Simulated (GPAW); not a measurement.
# Monolayer AlClO: surface electronic structure, part 2 of 4

Aim: the bands that angle-resolved photoemission would see on monolayer AlClO, and the vacuum level.

GPAW 26.7.0; DFT, PBEsol, PAW datasets of GPAW, plane waves, scalar-relativistic.

So far, gap on the k-mesh (eV): step 2 (the crystal that the slab is cut from) 3.41.

## Step 3: Relaxation

System of this step: AlClO. The cell holds 6 atoms: 2 Cl, 2 Al and 2 O. Cell: a = 3.610 Å, b = 3.620 Å, c = 19.602 Å, α = 90.0°, β = 90.0°, γ = 90.0°. It derives from AlClO. How the cell was made: sheets cut from a layered crystal; 1 sheet. Regions: L1, 1 atom (1 Cl); L2, 2 atoms (1 O and 1 Al); L3, 2 atoms (1 Al and 1 O); rest, 1 atom (1 Cl). Vacuum lies along c.

Levels and vacuum steps follow bond lengths, so the atoms are relaxed first.

File run.py:

```python
import json
import numpy as np
from ase import Atoms
from ase.parallel import paropen
from gpaw import GPAW, PW, FermiDirac, Mixer, MixerDif, setup_paths
from ase.constraints import FixAtoms
from ase.optimize import BFGS
from ase.filters import FrechetCellFilter

setup_paths.insert(0, '.')
atoms = Atoms(['Cl', 'Al', 'O', 'O', 'Al', 'Cl'],
              cell=[[3.61, 0.0, 0.0], [0.0, 3.62, 0.0], [0.0, 0.0, 19.602]],
              scaled_positions=[[0.5, 0.5, 0.617386], [0.0, 0.5, 0.52739], [0.0, 0.0, 0.523477], [0.5, 0.5, 0.476523], [0.5, 0.0, 0.47261], [0.0, 0.0, 0.382614]],
              pbc=(True, True, True))
params = dict(mode=PW(500),
              xc='PBEsol',
              kpts={'size': (6, 6, 1), 'gamma': True},
              occupations=FermiDirac(0.02),
              nbands=-8,
              maxiter=200,
              txt='gs.txt',
              mixer=Mixer(0.05, 8, 80))
atoms.calc = calc = GPAW(**params)
opt = BFGS(FrechetCellFilter(atoms, mask=[1, 1, 0, 0, 0, 1]), trajectory='relax.traj', logfile='relax.log')
done = opt.run(fmax=0.03, steps=45)
atoms.get_potential_energy()
ef = calc.get_fermi_level()
nk, ns = len(calc.get_ibz_k_points()), calc.get_number_of_spins()
out = dict(free=atoms.get_potential_energy(force_consistent=True), ef=ef, nel=calc.get_number_of_electrons(), cell=atoms.cell[:], frac=atoms.get_scaled_positions(wrap=False),
           eig=[[calc.get_eigenvalues(k, s) for k in range(nk)] for s in range(ns)], forces=atoms.get_forces(apply_constraint=False), done=bool(done))
out['v'] = calc.get_electrostatic_potential().mean(axis=(0, 1))
with paropen('out.json', 'w') as f:
    json.dump(out, f, default=lambda a: a.tolist())
```

Command:

```console
$ gpaw-setup -f PBEsol Cl > setup.log
$ gpaw-setup -f PBEsol Al > setup.log
$ gpaw-setup -f PBEsol O > setup.log
$ OMP_NUM_THREADS=1 mpirun -n 4 gpaw python run.py > run.log
```

Numbers of over 12 decimals in the logs are rounded to 6 here.

What it wrote:

```text
__  _  _
 | _ |_)|_||  |
 |__||  | ||/\| - 26.7.0

units:  Angstrom and eV
cores:  4
OpenMP: True

Versions:

Paths:

Git-hashes:

OMP_NUM_THREADS: 1

Environment variables:
  GPAW_CPUPY:          False
  GPAW_DEBUG:          False
  GPAW_MPI_BACKEND:    cgpaw
  GPAW_MPI_OPTIONS:    None
  GPAW_NO_C_EXTENSION: False
  GPAW_NO_GPU_MPI:     False
  GPAW_TRACE:          False
  GPAW_USE_GPUS:       False

Input parameters:
  mode=PW(ecut=500.0),
  kpts=MonkhorstPack(size=(6, 6, 1), gamma=True),
  maxiter=200,
  mixer=Pulay(name='pulay', nmaxold=8, beta=0.05, weight=80, sigma=0.015, g_ss=None),
  nbands=-8,
  occupations=Occupations(name='fermi-dirac', width=0.02, fixmagmom=False),
  xc=XC(name='PBEsol')

Diagonalizing LCAO Hamiltonian
Converting LCAO to pw mode
   .--------.
  /|        |
 * |        |
 | |        |
 | |        |
 | |        |
 | |        |
 | |        |
 | |        |
 | |        |
 | |   Cl   |
 | |        |
 |Al        |
 O |        |
 | |   O    |
 | | Al     |
 | |        |
 Cl|        |
 | |        |
 | |        |
 | |        |
 | |        |
 | |        |
 | |        |
 | .--------.
 |/        /
 *--------*

Atoms  # Å, Bohr magnetons
|   | symbol |        x |        y |         z |    initial magnetic moments |
|---|--------|----------|----------|-----------|-----------------------------|
| 0 |     Cl | 1.805000 | 1.810000 | 12.102000 | ( 0.0000,  0.0000,  0.0000) |
| 1 |     Al | 0.000000 | 1.810000 | 10.337899 | ( 0.0000,  0.0000,  0.0000) |
| 2 |      O | 0.000000 | 0.000000 | 10.261196 | ( 0.0000,  0.0000,  0.0000) |
| 3 |      O | 1.805000 | 1.810000 |  9.340804 | ( 0.0000,  0.0000,  0.0000) |
| 4 |     Al | 1.805000 | 0.000000 |  9.264101 | ( 0.0000,  0.0000,  0.0000) |
| 5 |     Cl | 0.000000 | 0.000000 |  7.500000 | ( 0.0000,  0.0000,  0.0000) |

Unit cell  # Å
| periodic |        x |        y |         z |   lengths |    angles |
|----------|----------|----------|-----------|-----------|-----------|
|      yes | 3.610000 | 0.000000 |  0.000000 |  3.610000 | 90.000000 |
|      yes | 0.000000 | 3.620000 |  0.000000 |  3.620000 | 90.000000 |
|      yes | 0.000000 | 0.000000 | 19.602000 | 19.602000 | 90.000000 |

Number of symmetries: 4
Symmetry operations  # r_c * U_cc + t_c -> r_c
|   | kind |            matrix            |
|---|------|------------------------------|
| 0 |  E   |  1, 0, 0,  0, 1, 0,  0, 0, 1 |
| 1 |  σ   |  1, 0, 0,  0,-1, 0,  0, 0, 1 |
| 2 |  σ   | -1, 0, 0,  0, 1, 0,  0, 0, 1 |
| 3 |  C2  | -1, 0, 0,  0,-1, 0,  0, 0, 1 |

BZ-sampling:
  Number of BZ points: 36
  Number of IBZ points: 16

  Monkhorst-Pack size: [6, 6, 1]
  Monkhorst-Pack shift: [0.083333, 0.083333, 0.0]

K-points  # in reciprocal-cell coordinates
|     |                                coordinates |     weight |
|-----|--------------------------------------------|------------|
|   0 | (  0.00000000,   0.00000000,   0.00000000) | 0.02777778 |
|   1 | (  0.00000000,   0.16666667,   0.00000000) | 0.05555556 |
|   2 | (  0.00000000,   0.33333333,   0.00000000) | 0.05555556 |
|   3 | (  0.00000000,   0.50000000,   0.00000000) | 0.02777778 |
|   4 | (  0.16666667,   0.00000000,   0.00000000) | 0.05555556 |
|   5 | (  0.16666667,   0.16666667,   0.00000000) | 0.11111111 |
|   6 | (  0.16666667,   0.33333333,   0.00000000) | 0.11111111 |
|   7 | (  0.16666667,   0.50000000,   0.00000000) | 0.05555556 |
|   8 | (  0.33333333,   0.00000000,   0.00000000) | 0.05555556 |
|   9 | (  0.33333333,   0.16666667,   0.00000000) | 0.11111111 |
| ... |                                            |            |
|  15 | (  0.50000000,   0.50000000,   0.00000000) | 0.02777778 |

Plane wave coefficients: 6545
Cutoff: 500.0 eV

Spin-components: 1 (collinear spins)
Bands:           24
Projectors:      30
Spin-degeneracy: 2
Datatype:        complex128

  Storage: CPU
  Wave functions: 40_151_040 bytes (10_037_760 per core)
  Projectors: 50_188_800 bytes (12_547_200 per core)

Parallelization:
  kpt:    4
  domain: 1
  band:   1

Density:
  Valence electrons: 32.0
  Components: 1
  Grid points: [ 20  20 105]
  Charge: 0.0  # |e|

Potential:
  Grid points: [ 20  20 105]

species:
  Cl:
    name:    Chlorine
    Z:       17.0
    valence: 7
    core:    10
    charge:  0.0  # [|e|]
    compensation charges:
      type: gauss
      rc: 0.25  # [Å]
      lmax: 2
    cutoffs:
      filter: 1.40  # [Å]
      core: 1.49  # [Å]
    projectors
    | kind |    occ | energy [eV] | rcut [Å] |
    |------|--------|-------------|----------|
    |   3s |  2.000 |     -20.615 |    0.794 |
    |   3p |  5.000 |      -8.561 |    0.794 |
    |    s |        |       6.597 |    0.794 |
    |    p |        |      18.651 |    0.794 |
    |    d |        |       0.000 |    0.794 |

    Using partial waves for Cl as LCAO basis

  Al:
    name:    Aluminium
    Z:       13.0
    valence: 3
    core:    10
    charge:  0.0  # [|e|]
    compensation charges:
      type: gauss
      rc: 0.34  # [Å]
      lmax: 2
    cutoffs:
      filter: 1.91  # [Å]
      core: 2.36  # [Å]
    projectors
    | kind |    occ | energy [eV] | rcut [Å] |
    |------|--------|-------------|----------|
    |   3s |  2.000 |      -7.715 |    1.085 |
    |   3p |  1.000 |      -2.689 |    1.085 |
    |    s |        |      19.497 |    1.085 |
    |    p |        |      24.522 |    1.085 |
    |    d |        |       0.000 |    1.085 |

    Using partial waves for Al as LCAO basis

  O:
    name:    Oxygen
    Z:       8.0
    valence: 6
    core:    2
    charge:  0.0  # [|e|]
    compensation charges:
      type: gauss
      rc: 0.21  # [Å]
      lmax: 2
    cutoffs:
      filter: 1.17  # [Å]
      core: 0.83  # [Å]
    projectors
    | kind |    occ | energy [eV] | rcut [Å] |
    |------|--------|-------------|----------|
    |   2s |  2.000 |     -23.808 |    0.688 |
    |   2p |  4.000 |      -8.972 |    0.598 |
    |    s |        |       3.404 |    0.688 |
    |    p |        |      18.239 |    0.598 |
    |    d |        |       0.000 |    0.619 |

    Using partial waves for O as LCAO basis

Reference energy: -42320.397705  # eV

eigensolver:
  PPCG
  Converge bands: occupied
  niter=2

density mixing:
  Pulay-Mixer
  Linear mixing parameters: 0.05
  Old densities: 8
  Fourier metric: weight=80, sigma=0.015

occupation numbers:
  Fermi-Dirac:
    width: 0.0200  # eV

poisson solver:
  ecut: 4000.0  # eV

xc functional:
  name: PBEsol with 2 nearest neighbor stencil

Initialization done in: 1.294 s

convergence criteria:
- Maximum [total energy] change in last 3 cyles: 0.0005 eV / valence electron
[...]
| ... |                                            |            |
|  15 | (  0.50000000,   0.50000000,   0.00000000) | 0.02777778 |

Plane wave coefficients: 5419
Cutoff: 500.0 eV

Spin-components: 1 (collinear spins)
Bands:           24
Projectors:      30
Spin-degeneracy: 2
Datatype:        complex128

  Storage: CPU
  Wave functions: 33_208_320 bytes (8_302_080 per core)
  Projectors: 41_510_400 bytes (10_377_600 per core)

Parallelization:
  kpt:    4
  domain: 1
  band:   1

Density:
  Valence electrons: 32.0
  Components: 1
  Grid points: [ 16  20 105]
  Charge: 0.0  # |e|

Potential:
  Grid points: [ 16  20 105]

species:
  Cl:
    name:    Chlorine
    Z:       17.0
    valence: 7
    core:    10
    charge:  0.0  # [|e|]
    compensation charges:
      type: gauss
      rc: 0.25  # [Å]
      lmax: 2
    cutoffs:
      filter: 1.40  # [Å]
      core: 1.49  # [Å]
    projectors
    | kind |    occ | energy [eV] | rcut [Å] |
    |------|--------|-------------|----------|
    |   3s |  2.000 |     -20.615 |    0.794 |
    |   3p |  5.000 |      -8.561 |    0.794 |
    |    s |        |       6.597 |    0.794 |
    |    p |        |      18.651 |    0.794 |
    |    d |        |       0.000 |    0.794 |

    Using partial waves for Cl as LCAO basis

  Al:
    name:    Aluminium
    Z:       13.0
    valence: 3
    core:    10
    charge:  0.0  # [|e|]
    compensation charges:
      type: gauss
      rc: 0.34  # [Å]
      lmax: 2
    cutoffs:
      filter: 1.91  # [Å]
      core: 2.36  # [Å]
    projectors
    | kind |    occ | energy [eV] | rcut [Å] |
    |------|--------|-------------|----------|
    |   3s |  2.000 |      -7.715 |    1.085 |
    |   3p |  1.000 |      -2.689 |    1.085 |
    |    s |        |      19.497 |    1.085 |
    |    p |        |      24.522 |    1.085 |
    |    d |        |       0.000 |    1.085 |

    Using partial waves for Al as LCAO basis

  O:
    name:    Oxygen
    Z:       8.0
    valence: 6
    core:    2
    charge:  0.0  # [|e|]
    compensation charges:
      type: gauss
      rc: 0.21  # [Å]
      lmax: 2
    cutoffs:
      filter: 1.17  # [Å]
      core: 0.83  # [Å]
    projectors
    | kind |    occ | energy [eV] | rcut [Å] |
    |------|--------|-------------|----------|
    |   2s |  2.000 |     -23.808 |    0.688 |
    |   2p |  4.000 |      -8.972 |    0.598 |
    |    s |        |       3.404 |    0.688 |
    |    p |        |      18.239 |    0.598 |
    |    d |        |       0.000 |    0.619 |

    Using partial waves for O as LCAO basis

Reference energy: -42320.397705  # eV

eigensolver:
  PPCG
  Converge bands: occupied
  niter=2

density mixing:
  Pulay-Mixer
  Linear mixing parameters: 0.05
  Old densities: 8
  Fourier metric: weight=80, sigma=0.015

occupation numbers:
  Fermi-Dirac:
    width: 0.0200  # eV

poisson solver:
  ecut: 4000.0  # eV

xc functional:
  name: PBEsol with 2 nearest neighbor stencil

Initialization done in: 0.468 s

convergence criteria:
- Maximum [total energy] change in last 3 cyles: 0.0005 eV / valence electron
- Maximum integral of absolute [dens]ity change: 0.0001 electrons / valence electron
- Maximum integral of absolute [eigenst]ate change: 4e-08 eV^2 / valence electron
maximum number of iterations: 200

SCF iterations
|iter     |     time |      energy | eigst |  dens |
|---------|----------|-------------|-------|-------|
|iter:   1|     194s |  -36.199775 | -2.17 |       |
|iter:   2|     195s |  -36.199525 | -4.30 | -1.94 |
|iter:   3|     196s |  -36.209481c| -3.05 | -1.98 |
|iter:   4|     197s |  -36.209480c| -4.57 | -2.29 |
|iter:   5|     198s |  -36.222955c| -4.13 | -2.29 |
|iter:   6|     198s |  -36.223090c| -5.92 | -2.65 |
|iter:   7|     199s |  -36.227039c| -5.03 | -2.66 |
|iter:   8|     200s |  -36.226942c| -6.78 | -3.17 |
|iter:   9|     201s |  -36.227757c| -5.89 | -3.15 |
|iter:  10|     202s |  -36.227704c| -6.96 | -3.69 |
|iter:  11|     203s |  -36.227807c| -7.61c| -3.67 |
|iter:  12|     203s |  -36.227830c| -7.85c| -4.03c|

Converged in 12 steps
SCF loop duration: 10.114 s (0.843 s/step)
Energy contributions relative to reference atoms: (reference = -42320.397705)

Energy contributions:
  Kinetic:          43.783855
  Coulomb:         -37.161226
  Zero:              0.068487
  External:          0.000000
  Xc:              -42.918946
  Entropy:          -0.000000
  Spinorbit:         0.000000
  ----------------------------
  Free energy:     -36.227830
  Extrapolated:    -36.227830

dipole moment: (-25.155800, -29.210885, 0.000018)  # |e|*Ang

Fermi level: -0.313
Eigenvalues  # (at kpt = [0.000, 0.000, 0.000])
| band index |      eig [eV] | occ [0-2] |
|------------|---------------|-----------|
[...]
|        ... |               |           |
[...]
|         19 |         4.237 |     0.000 |
|         20 |         4.828 |     0.000 |
|         21 |         5.290 |     0.000 |
|         22 |         5.550 |     0.000 |
|         23 |         6.014 |     0.000 |

Gap: 6.108 eV
Transition (v -> c):
  (s=0, k=12, n=15, [0.50, 0.00, 0.00]) -> (s=0, k=0, n=16, [0.00, 0.00, 0.00])
Direct/indirect transitions are different
Direct gap: 6.170 eV
Transition at: (s=0, k=0, n=15, [0.00, 0.00, 0.00])

Stress tensor  # eV/Ang^3
|         x |         y |        z |
|-----------|-----------|----------|
| -0.001529 |  0.000000 | 0.000000 |
|  0.000000 | -0.004024 | 0.000000 |
|  0.000000 |  0.000000 | 0.019059 |

Stress computation time: 1.523  # s

Forces  # eV/Ang
|       x |       y |        z |
|---------|---------|----------|
| 0.00000 | 0.00000 |  0.09284 |  # Cl   0
| 0.00000 | 0.00000 |  0.05057 |  # Al   1
| 0.00000 | 0.00000 | -0.03099 |  # O    2
| 0.00000 | 0.00000 |  0.03099 |  # O    3
| 0.00000 | 0.00000 | -0.05057 |  # Al   4
| 0.00000 | 0.00000 | -0.09284 |  # Cl   5

Force computation time: 0.191  # s
Interpolating wave functions to new cell

             Cl

         Al
             O
       O
           Al

       Cl

Atoms  # Å, Bohr magnetons
|   | symbol |         x |         y |         z |    initial magnetic moments |
|---|--------|-----------|-----------|-----------|-----------------------------|
| 0 |     Cl |  1.524585 |  1.771168 | 12.341062 | ( 0.0000,  0.0000,  0.0000) |
| 1 |     Al | -0.000000 |  1.771168 | 10.659239 | ( 0.0000,  0.0000,  0.0000) |
| 2 |      O | -0.000000 |  0.000000 | 10.212919 | ( 0.0000,  0.0000,  0.0000) |
| 3 |      O |  1.524585 |  1.771168 |  9.389081 | ( 0.0000,  0.0000,  0.0000) |
| 4 |     Al |  1.524585 | -0.000000 |  8.942761 | ( 0.0000,  0.0000,  0.0000) |
| 5 |     Cl | -0.000000 | -0.000000 |  7.260938 | ( 0.0000,  0.0000,  0.0000) |

Unit cell  # Å
| periodic |        x |        y |         z |   lengths |    angles |
|----------|----------|----------|-----------|-----------|-----------|
|      yes | 3.049171 | 0.000000 |  0.000000 |  3.049171 | 90.000000 |
|      yes | 0.000000 | 3.542336 |  0.000000 |  3.542336 | 90.000000 |
|      yes | 0.000000 | 0.000000 | 19.602000 | 19.602000 | 90.000000 |

Number of symmetries: 4
Symmetry operations  # r_c * U_cc + t_c -> r_c
|   | kind |            matrix            |
|---|------|------------------------------|
| 0 |  E   |  1, 0, 0,  0, 1, 0,  0, 0, 1 |
| 1 |  σ   |  1, 0, 0,  0,-1, 0,  0, 0, 1 |
| 2 |  σ   | -1, 0, 0,  0, 1, 0,  0, 0, 1 |
| 3 |  C2  | -1, 0, 0,  0,-1, 0,  0, 0, 1 |

BZ-sampling:
  Number of BZ points: 36
  Number of IBZ points: 16

  Monkhorst-Pack size: [6, 6, 1]
  Monkhorst-Pack shift: [0.083333, 0.083333, 0.0]

K-points  # in reciprocal-cell coordinates
|     |                                coordinates |     weight |
|-----|--------------------------------------------|------------|
|   0 | (  0.00000000,   0.00000000,   0.00000000) | 0.02777778 |
|   1 | (  0.00000000,   0.16666667,   0.00000000) | 0.05555556 |
|   2 | (  0.00000000,   0.33333333,   0.00000000) | 0.05555556 |
|   3 | (  0.00000000,   0.50000000,   0.00000000) | 0.02777778 |
|   4 | (  0.16666667,   0.00000000,   0.00000000) | 0.05555556 |
|   5 | (  0.16
```

It took 4.3 min on 4 MPI ranks of Arm Neoverse V1, shared host; 17 min of CPU time.

Step by step:

| step | energy less that of the first step (eV) | largest force (eV/Å) | volume (Å³) |
| --- | --- | --- | --- |
| 1 | 0.0000 | 2.7836 | 256.16 |
| 2 | -0.2854 | 2.5528 | 254.55 |
| 3 | -1.1265 | 1.4305 | 245.71 |
| 4 | -1.1967 | 1.7616 | 241.93 |
| 5 | -1.4147 | 1.6999 | 232.45 |
| 6 | -1.6286 | 1.4882 | 222.02 |
| 7 | -1.6337 | 0.4101 | 212.06 |
| 8 | -1.6350 | 0.1717 | 211.79 |
| 9 | -1.6461 | 0.2450 | 211.80 |
| 10 | -1.6625 | 0.3315 | 211.70 |
| 11 | -1.6778 | 0.4038 | 211.63 |
| 12 | -1.6883 | 0.2309 | 211.49 |
| 13 | -1.6922 | 0.0928 | 211.61 |
| 14 | -1.6952 | 0.1026 | 211.72 |
| 15 | -1.7008 | 0.0859 | 212.02 |
| 16 | -1.7076 | 0.0630 | 212.29 |
| 17 | -1.7132 | 0.0231 | 212.57 |

| cell as run | before | after | change |
| --- | --- | --- | --- |
| a (Å) | 3.610 | 3.050 | -15.5 % |
| b (Å) | 3.620 | 3.555 | -1.8 % |

The atoms that moved most (Å, along periodic axes as changes of fractional coordinates times the final cell, across vacuum about the mean position):

| atom | dx | dy | dz | length |
| --- | --- | --- | --- | --- |
| Al5 | 0.000 | 0.000 | -0.322 | 0.322 |
| Al2 | 0.000 | 0.000 | 0.322 | 0.322 |
| Cl1 | 0.000 | 0.000 | 0.248 | 0.248 |
| Cl6 | 0.000 | 0.000 | -0.248 | 0.248 |
| O3 | 0.000 | 0.000 | -0.051 | 0.051 |
| O4 | 0.000 | 0.000 | 0.051 | 0.051 |

Final coordinates:

```xyz
6
Lattice="3.0502 0.0000 0.0000 0.0000 3.5552 0.0000 0.0000 0.0000 19.6020" Properties=species:S:1:pos:R:3
Cl    1.5251    1.7776   12.3496
Al    0.0000    1.7776   10.6599
O     0.0000    0.0000   10.2106
O     1.5251    1.7776    9.3914
Al    1.5251    0.0000    8.9421
Cl    0.0000    0.0000    7.2524
```

This step gave:

* free energy: -36.25 eV
* Fermi energy: -0.3300 eV
* gap on the k-mesh: 6.061 eV
* ionisation potential, upper face: 7.681 eV
* upper vacuum level less the lowest empty level (Kohn–Sham affinity): 1.620 eV
* ionisation potential, lower face: 7.681 eV

The relaxation ends with a reported largest force of 0.023 eV/Å.

(Continued in part 3 of 4.)

[Logs are printed without paths, hosts, clocks, repeated set-up lines and the standing remarks that a program may print on its own settings, such as how far it seeks lower states.]

[Hosts, paths, dates, database ids (printed as entryN), source tags and the programs' standing remarks are cut or masked in the printed files.]

[Maps of the electrostatic potential energy from the unnamed code leave out the sawtooth potential of an applied field or a dipole correction, so their vacuum need not be flat; work functions include it.]
